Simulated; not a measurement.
## AlN (F-43m): free strain along [001] against strain, fitted and tested on a withheld row

System: AlN (F-43m), 1 N and 1 Al in the cell. From the study “AlN (F-43m) under uniaxial strain along [110]”.

Method: DFT PBE, scalar-relativistic, plane waves, PAW; PAW set soft_1. Settings shared by all rows: cutoff 420 eV. Only the zone centre was solved, so an instability at another wavevector cannot show here.

Stress is positive in compression; energies are extrapolated to zero smearing, and E0 is that at rest; the edges not held and the atoms are relaxed in each cell.

Results; the value marked ? is withheld:

| strain (%) | free strain along [001] (%) |
| --- | --- |
| -4 | 2.221 |
| -3 | 1.697 |
| -2 | 1.152 |
| -1 | 0.587 |
| 0 | 0.000 |
| 1 | -0.609 |
| 2 | -1.244 |
| 3 | -1.903 |
| 4 | ? |

Q: What free strain along [001] should the row at strain = 4 % hold? Fit a suitable law to the other rows.

**Law.** A free edge answers a strain in proportion at first, so a cubic holds the ratio and its change. In symbols, y = c0 + c1 x + c2 x² + c3 x³, both in %, with free strain along [001] in %.

**Fit.** Least squares on 8 rows gives c0 = 2.7489e-4, c1 = -0.59822, c2 = -0.011504 and c3 = -1.8939e-4.

| strain (%) | computed | fit | computed − fit |
| --- | --- | --- | --- |
| -4 | 2.221 | 2.2212 | -0.0002 |
| -3 | 1.697 | 1.6965 | 0.0005 |
| -2 | 1.152 | 1.1522 | -0.0002 |
| -1 | 0.587 | 0.5872 | -0.0002 |
| 0 | 0.000 | 0.0003 | -0.0003 |
| 1 | -0.609 | -0.6096 | 0.0006 |
| 2 | -1.244 | -1.2437 | -0.0003 |
| 3 | -1.903 | -1.9030 | 0.0000 |

At zero strain the ratio is −c1 = 0.598, the Poisson ratio for this pair of directions.

**Prediction.** At strain = 4 % the law predicts -2.5888 %. The computed value is -2.590 %, 0.0012 below the prediction (under 0.1 % of it). The row lies beyond the fitted rows, so this is an extrapolation. The miss is 3.5 times the rms residual of the fit, 0.0003.

Measured cost of this study's runs, whether or not they are used above (PBE, AlN, 2 atoms, cutoff 420 eV), all on 4 threads of Arm Neoverse V2, shared host:

| run | k-mesh | runs | wall time |
| --- | --- | --- | --- |
| cell relaxation | 10×10×10 | 1 | 2.1 s |
| cell relaxation | 12×12×12 | 9 | 0.98 to 10 s each |
| DFPT phonons | 12×12×12 | 9 | 4.7 to 6.9 s each |

[Hosts, paths, dates, database ids (printed as entryN), source tags and the programs' standing remarks are cut or masked in the printed files.]
